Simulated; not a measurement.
# Sensitivity of the G0W0 gap of WS2 (Tungstenite)

Aim: change settings of a G0W0 run on WS2 (Tungstenite) and see what moves.

Main program and level: unnamed code; G0W0 on PBE, plane waves, PAW.

The database entry behind the starting cell differs from later determinations by our own check (an axis about 1.4 % long against later determinations), so it need not match the best structure at ambient conditions.

## 1. Set-up

Symmetry: P6_3/mmc, No. 194, hexagonal system. The conventional cell has a = 3.180 Å, b = 3.180 Å, c = 12.500 Å, α = 90.00°, β = 90.00°, γ = 120.00°. Nearest to W lie 6 S at 2.41 Å. S has 3 W at 2.41 Å nearest. Farther neighbours and most contacts between anions are not listed.

The cell and positions come from the Crystallography Open Database and are kept as given unless a step says otherwise. Spin-orbit coupling is left out unless a step names it. The default PAW set here is soft_2. Its files were made with PBE.

## 2. The base run: 6×6×2 mesh, 248 empty bands, screening to 100 eV

Now the one-shot GW correction: screening in the RPA, then the self-energy of the levels asked for.

File input.yaml:

```yaml
crystal:
  lattice:
    - [3.18, 0.0, 0.0]
    - [-1.59, 2.753960784, 0.0]
    - [0.0, 0.0, 12.5]
  atoms:
    - { symbol: W, position: [0.3333333333, 0.6666666667, 0.25] }
    - { symbol: W, position: [0.6666666667, 0.3333333333, 0.75] }
    - { symbol: S, position: [0.3333333333, 0.6666666667, 0.625] }
    - { symbol: S, position: [0.6666666667, 0.3333333333, 0.125] }
    - { symbol: S, position: [0.3333333333, 0.6666666667, 0.875] }
    - { symbol: S, position: [0.6666666667, 0.3333333333, 0.375] }
kpoints:
  mp_grid: { grid: [6, 6, 2] }
hamiltonian:
  xc: pbe
scf:
  occupations: { method: fixed }
gw:
  n_empty_bands: 248
  ecut_chi: 100.0
  qp_bands: [v2, c2]
  qp_kpoints: band_edges
  screening: { model: contour_deformation }
```

Run with:

```sh
$ dft run input.yaml --threads 3 --pin off --max-ram 64512MiB --backend cuda --events-out ev --progress --plain --runs-dir out --devices 1 --max-vram 24GiB  # rebuilt from the run's record
```

Numbers of over 12 decimals in the logs are rounded to 6 here.

Log:

```text
GPUs: using 1 of 1 available (devices: 1).
Engine: dft, x86_64-unknown-linux-gnu
Pseudopotentials: kind: paw
Pseudopotential: W, paw, valence charge 14, recommended cutoff 420 eV (normal), W.paw
Pseudopotential: S, paw, valence charge 6, recommended cutoff 420 eV (normal), S.paw
Functional definition: PBE
  parameter kappa = 0.804
  parameter beta = 0.066725
  exchange = pbe_x(kappa = kappa, mu = beta*pi^2/3)
  correlation = pbe_c(beta = beta)
device memory: the entry about to start is reckoned to put 1.1 GiB on a device that reports 66.7 GiB free (of which the cap on the GPU budget leaves the run 24.0 GiB)
GPU FFT provider: cuFFT
GPU libraries: cuBLAS 13.8.2, cuFFT 12.4.0, cuSOLVER 12.3.4
Crystal: 6 atoms, lattice volume = 109.470 Å³
Basis set: ecut = 420 eV, 2129 PW (Γ)
Bands: 32, of which v1, the nominal top of the filled ones, is band 26 counted from 1 (25 counted from 0)
Symmetry: 24 space group operations
Space group: P63/mmc (ITA 194), of the structure as read, at distance tolerance 4.8e-5 Å
k-points: 14 of 72
Non-local potential: W, projectors of the file, l = 0: 3, l = 1: 2, l = 2: 2, l = 3: 1
Non-local potential: S, projectors of the file, l = 0: 2, l = 1: 2, l = 2: 2
PAW form: soft (Blöchl's): semilocal exchange-correlation on the pseudo side does not see the compensation charge
PAW one-centre angular grid: W, 590 points (default); XC on 64 Gauss nodes
PAW one-centre angular grid: S, 110 points (default); XC on 64 Gauss nodes
Initial density: superposition of atomic densities (neutral atoms: chi_scale 0, normalization atom), corrected by the library's trained network
Initial wavefunctions: pseudopotential atomic-orbital guess
GPU buffer pool allocated for 51840 grid points (all kernels)
GPU transforms: local potential and band sums: pruned to the plane-wave sphere, on 24×24×90
Functional: x = pbe(κ = 0.804, μ = 0.219515), c = pbe(β = 0.066725)
SCF iter   1: F=—  HF=-24382.787099 eV  |F-HF|=—  |Δ(HF+E_count)|=         —  Δρ=5.12e-3  dr2=1.66e-2  ethr=1.77e-3  ⟨swp⟩=5.0  Hψ=1822  notcnv=0  defer=33
preconditioner: auto → Resta (q_TF=auto, 2.410 Å⁻¹)  ε∞=7.5  [insulator: Δε(μ)=1.041 eV  Ē_g=8.375 eV  n_scr=26 (ndim 8)  ℏωp=21.3 eV  f_vac=0.025  ε∞_Penn≈7.5]
SCF iter   2: F=—  HF=-24382.791492 eV  |F-HF|=—  |Δ(HF+E_count)|=   4.39e-3  Δρ=2.73e-3  dr2=2.14e-3  ethr=3.19e-5  ⟨swp⟩=2.1  Hψ=754  notcnv=0  defer=54
SCF iter   3: F=—  HF=-24382.795206 eV  |F-HF|=—  |Δ(HF+E_count)|=   3.71e-3  Δρ=1.19e-3  dr2=4.51e-4  ethr=4.11e-6  ⟨swp⟩=2.1  Hψ=674  notcnv=0  defer=54
SCF iter   4: F=—  HF=-24382.796136 eV  |F-HF|=—  |Δ(HF+E_count)|=   9.30e-4  Δρ=6.56e-5  dr2=5.11e-6  ethr=8.68e-7  ⟨swp⟩=2.0  Hψ=711  notcnv=0  defer=54
[...]
E_band       = -395.988630
  E_kinetic    = 1332.635153
  E_local      = -3640.499129  (includes V_loc(G=0)·N_el)
  E_nonlocal   = 114.712486
  E_hartree    = 1448.762133
  E_xc         = -924.384668
  E_vxc        = -830.176343  (∫ρ·V_xc dr)
  E_paw        = -19526.258880  (= ΣΔE_a)
  E_vpaw       = -270.187352  (= ΣTr[D̂ρ^β])
  E_aug_tail   = -0.000119  (compensation charges beyond the density's cutoff)
  E_ewald      = -3187.763116
  E_smearing   = -0.000000  (= −TS)
  E_closure    = 0.000000  (closes the sum)
  Σ components = -24382.796141   (vs F -24382.796141, Δ=0.00e0)
--- Band table (eV; the first three rows and the last of 14) ---
  k-point 0: bands = [... 22 lower, 8.9990, 9.6943, 10.1732, 11.2650, 13.5108, 13.5108, 13.5186, 13.5186, ... 2 higher]
  k-point 1: bands = [... 22 lower, 8.9778, 8.9778, 10.9613, 10.9613, 13.5077, 13.5077, 13.5077, 13.5077, ... 2 higher]
  k-point 2: bands = [... 22 lower, 8.9492, 9.7774, 10.0915, 10.4572, 12.8394, 13.2618, 13.3693, 13.4536, ... 2 higher]
  k-point 13: bands = [... 22 lower, 8.2312, 8.2312, 10.6075, 10.6075, 12.4366, 12.4366, 13.9183, 13.9183, ... 2 higher]
--- G₀W₀: contour deformation, 7 samples at zero and on the imaginary axis and 1 off it, 72 q-points, 248 empty bands' worth ---
  eigenvalues of the whole cell's RPA ε∞ on this k-mesh (on a slab, of 1 + 4πα/V) = 5.4140, 14.1391, 14.1391; static W/v taken at q = 0 is 0.071888
  gw.qp_kpoints: band_edges: 10 of 14 stored k-points solved, in 1 pass; an edge of the gap read off the rows below is read off those points alone
    valence top: of the k-points left out ik 6 came nearest to being solved in a further pass, in band 26 (counted from 1, as in the quasiparticle table): it holds the edge there only if its correction is more favourable than any solved in that band by at least 1.505 eV; those differ by 0.083 eV
    conduction bottom: of the k-points left out ik 4 came nearest to being solved in a further pass, in band 27 (counted from 1, as in the quasiparticle table): it holds the edge there only if its correction is more favourable than any solved in that band by at least 0.638 eV; those differ by 0.178 eV
    ik  band        ε_KS         Σx   Σc(E_QP)       V_xc       Z   E_QP_lin       E_QP  E_QP is
     0    25     10.1732   -18.1777     1.0525   -16.9538  0.7507    10.0014    10.0018  root
     0    26     11.2650   -19.4389     0.6080   -18.7641  0.7551    11.1983    11.1983  root
     0    27     13.5108   -13.7160    -4.1709   -18.3592  0.7563    13.9872    13.9830  root
     0    28     13.5108   -13.7160    -4.1709   -18.3592  0.7563    13.9872    13.9830  root
     1    25     10.9613   -19.1266     0.8473   -18.1682  0.7554    10.8502    10.8503  root
     1    26     10.9613   -19.1266     0.8473   -18.1682  0.7554    10.8502    10.8503  root
     1    27     13.5077   -13.6700    -4.1594   -18.2965  0.7561    13.9787    13.9747  root
     1    28     13.5077   -13.6700    -4.1594   -18.2965  0.7561    13.9787    13.9747  root
[...]
13    25     10.6075   -18.8759     0.6409   -18.1348  0.7579    10.5073    10.5074  root
    13    26     10.6075   -18.8759     0.6409   -18.1348  0.7579    10.5073    10.5074  root
    13    27     12.4366   -15.7105    -3.7283   -19.8326  0.7566    12.8327    12.8304  root
    13    28     12.4366   -15.7105    -3.7283   -19.8326  0.7566    12.8327    12.8304  root
[key lines of the parts left out:]
SCF converged after 6 iterations
Free energy (F): -24382.796141 eV
Fermi energy:    11.265030 eV
```

It took 10 s on 1 × NVIDIA H100 80GB HBM3 (shared by 3 runs) with 3 threads of AMD EPYC 7R13 (Zen 3), shared host; peak memory 1.4 GiB.

Numbers from this step:

- bands summed: 274
- RPA ε∞ on this mesh (eigenvalues): 5.414, 14.14, 14.14
- plane waves in the screening matrix: 267
- q-points in the mesh: 72
- G0W0 gap on the mesh: 1.408 eV
- k of the valence top: 0, 0, 0
- k of the conduction bottom: 0.1667, 0.1667, 0
- starting gap on the mesh: 1.047 eV
- Z at the valence top: 0.7551
- Z at the conduction bottom: 0.7658
- least direct G0W0 gap on the computed points: 2.214 eV

The gap on the mesh goes from 1.05 eV to 1.41 eV, a correction of +0.36 eV. Between the two edge states, bare exchange in place of the xc potential would open the gap by 4.64 eV, and correlation takes back 4.28 eV.

## 3. Variant: other PAW set

Edit input.yaml of step 2 so:

```diff
@@ -16,2 +16,3 @@
   xc: pbe
+  pseudopotentials: { kind: paw, source: dft }
 scf:
@@ -20,3 +21,3 @@
   n_empty_bands: 248
-  ecut_chi: 100.0
+  ecut_chi: 100
   qp_bands: [v2, c2]
```

Log:

```text
GPUs: using 1 of 1 available (devices: 1).
[...]
GPU FFT provider: cuFFT
GPU libraries: cuBLAS 13.8.2, cuFFT 12.4.0, cuSOLVER 12.3.4
Crystal: 6 atoms, lattice volume = 109.470 Å³
Basis set: ecut = 760 eV, 5163 PW (Γ)
Bands: 48, of which v1, the nominal top of the filled ones, is band 40 counted from 1 (39 counted from 0)
[... 1 set-up line as in the run before ...]
[...]
k-points: 14 of 72
[...]
GPU buffer pool allocated for 131072 grid points (all kernels)
[...]
SCF iter   1: F=—  HF=-39376.190788 eV  |F-HF|=—  |Δ(HF+E_count)|=         —  Δρ=4.05e-2  dr2=3.25e0  ethr=3.10e-3  ⟨swp⟩=5.2  Hψ=2534  notcnv=0  defer=51
[...]
SCF iter   9: F=-39375.378415 eV  HF=-39375.378415 eV  |F-HF|=6.58e-8  |Δ(HF+E_count)|=   1.51e-6  Δρ=4.72e-6  dr2=2.31e-8  ethr=1.25e-10  ⟨swp⟩=12.1  Hψ=3824  notcnv=0
SCF 1 converged in 9 iterations: F = -39375.378415 eV  dr2 = 2.31e-8
[...]
NSCF: frozen V_eff on 14 k-points
[...]
G₀W₀ screening: q 1/14
[... further progress lines ...]
SCF converged after 9 iterations
Free energy (F): -39375.378415 eV
[...]
Internal energy: -39375.378415 eV  (E = F + TS)
E sigma→0 (E₀):  -39375.378415 eV
Fermi energy:    12.769841 eV
[...]
--- Band table (eV; the first three rows and the last of 14) ---
  k-point 0: bands = [... 36 lower, 10.5049, 11.1994, 11.6784, 12.7698, 15.0161, 15.0161, 15.0238, 15.0238, ... 4 higher]
  k-point 1: bands = [... 36 lower, 10.4837, 10.4837, 12.4662, 12.4662, 15.0130, 15.0130, 15.0130, 15.0130, ... 4 higher]
  k-point 2: bands = [... 36 lower, 10.4547, 11.2823, 11.5967, 11.9621, 14.3449, 14.7676, 14.8752, 14.9596, ... 4 higher]
  k-point 13: bands = [... 36 lower, 9.7359, 9.7359, 12.1136, 12.1136, 13.9426, 13.9426, 15.4249, 15.4249, ... 4 higher]
[...]
0    39     11.6784   -18.1818     1.0722   -16.9514  0.7507    11.5198    11.5202  root
     0    40     12.7698   -19.4395     0.6272   -18.7593  0.7552    12.7168    12.7169  root
     0    41     15.0161   -13.7357    -4.1589   -18.3756  0.7565    15.5014    15.4971  root
     0    42     15.0161   -13.7357    -4.1589   -18.3756  0.7565    15.5014    15.4971  root
     1    39     12.4662   -19.1332     0.8649   -18.1691  0.7554    12.3669    12.3670  root
     1    40     12.4662   -19.1332     0.8649   -18.1691  0.7554    12.3669    12.3670  root
     1    41     15.0130   -13.6901    -4.1477   -18.3132  0.7563    15.4926    15.4884  root
     1    42     15.0130   -13.6901    -4.1477   -18.3132  0.7563    15.4926    15.4884  root
[...]
13    39     12.1136   -18.8984     0.6617   -18.1499  0.7579    12.0267    12.0268  root
    13    40     12.1136   -18.8984     0.6617   -18.1499  0.7579    12.0267    12.0268  root
    13    41     13.9426   -15.7219    -3.7054   -19.8377  0.7567    14.3555    14.3530  root
    13    42     13.9426   -15.7219    -3.7054   -19.8377  0.7567    14.3555    14.3530  root
```

Elapsed: 16 s, on 1 × NVIDIA H100 80GB HBM3 (shared by 3 runs) with 3 threads; peak memory 1.7 GiB.

The G0W0 gap on the mesh is 1.406 eV.

Against the base:

```csv
setting,base,variant
files,default PAW,hard PAW
```

```csv
quantity,variant,base
starting gap on the mesh,1.048,1.047
G0W0 gap on the mesh,1.406,1.408
least direct G0W0 gap on the computed points,2.217,2.214
Z at the valence top,0.755,0.755
Z at the conduction bottom,0.766,0.766
```

## 4. What came out

- base: 1.41 eV, 10 s
- other PAW set: 1.41 eV, 16 s

In words: Other PAW set: the gap moves by −0.002 eV (the plane-wave cutoff goes from 420 to 760 eV). All runs here use a coarse mesh and modest cutoffs; they test settings and are not final values. The many-body steps are scalar-relativistic: spin-orbit coupling is not in them.

[Paths, hosts, dates, memory and timing lines, banners, echoed tables and standing remarks are left out of the program output.]

[Logs are printed without paths, hosts, clocks, repeated set-up lines and the standing remarks that a program may print on its own settings, such as how far it seeks lower states.]

[Runs of the session that timed out or met a known fault of the program may be left out.]

[Cells called generated may have been cut or substituted from an entry of the Crystallography Open Database or the Materials Project.]

[Hosts, paths, dates, database ids (printed as entryN), source tags and the programs' standing remarks are cut or masked in the printed files.]
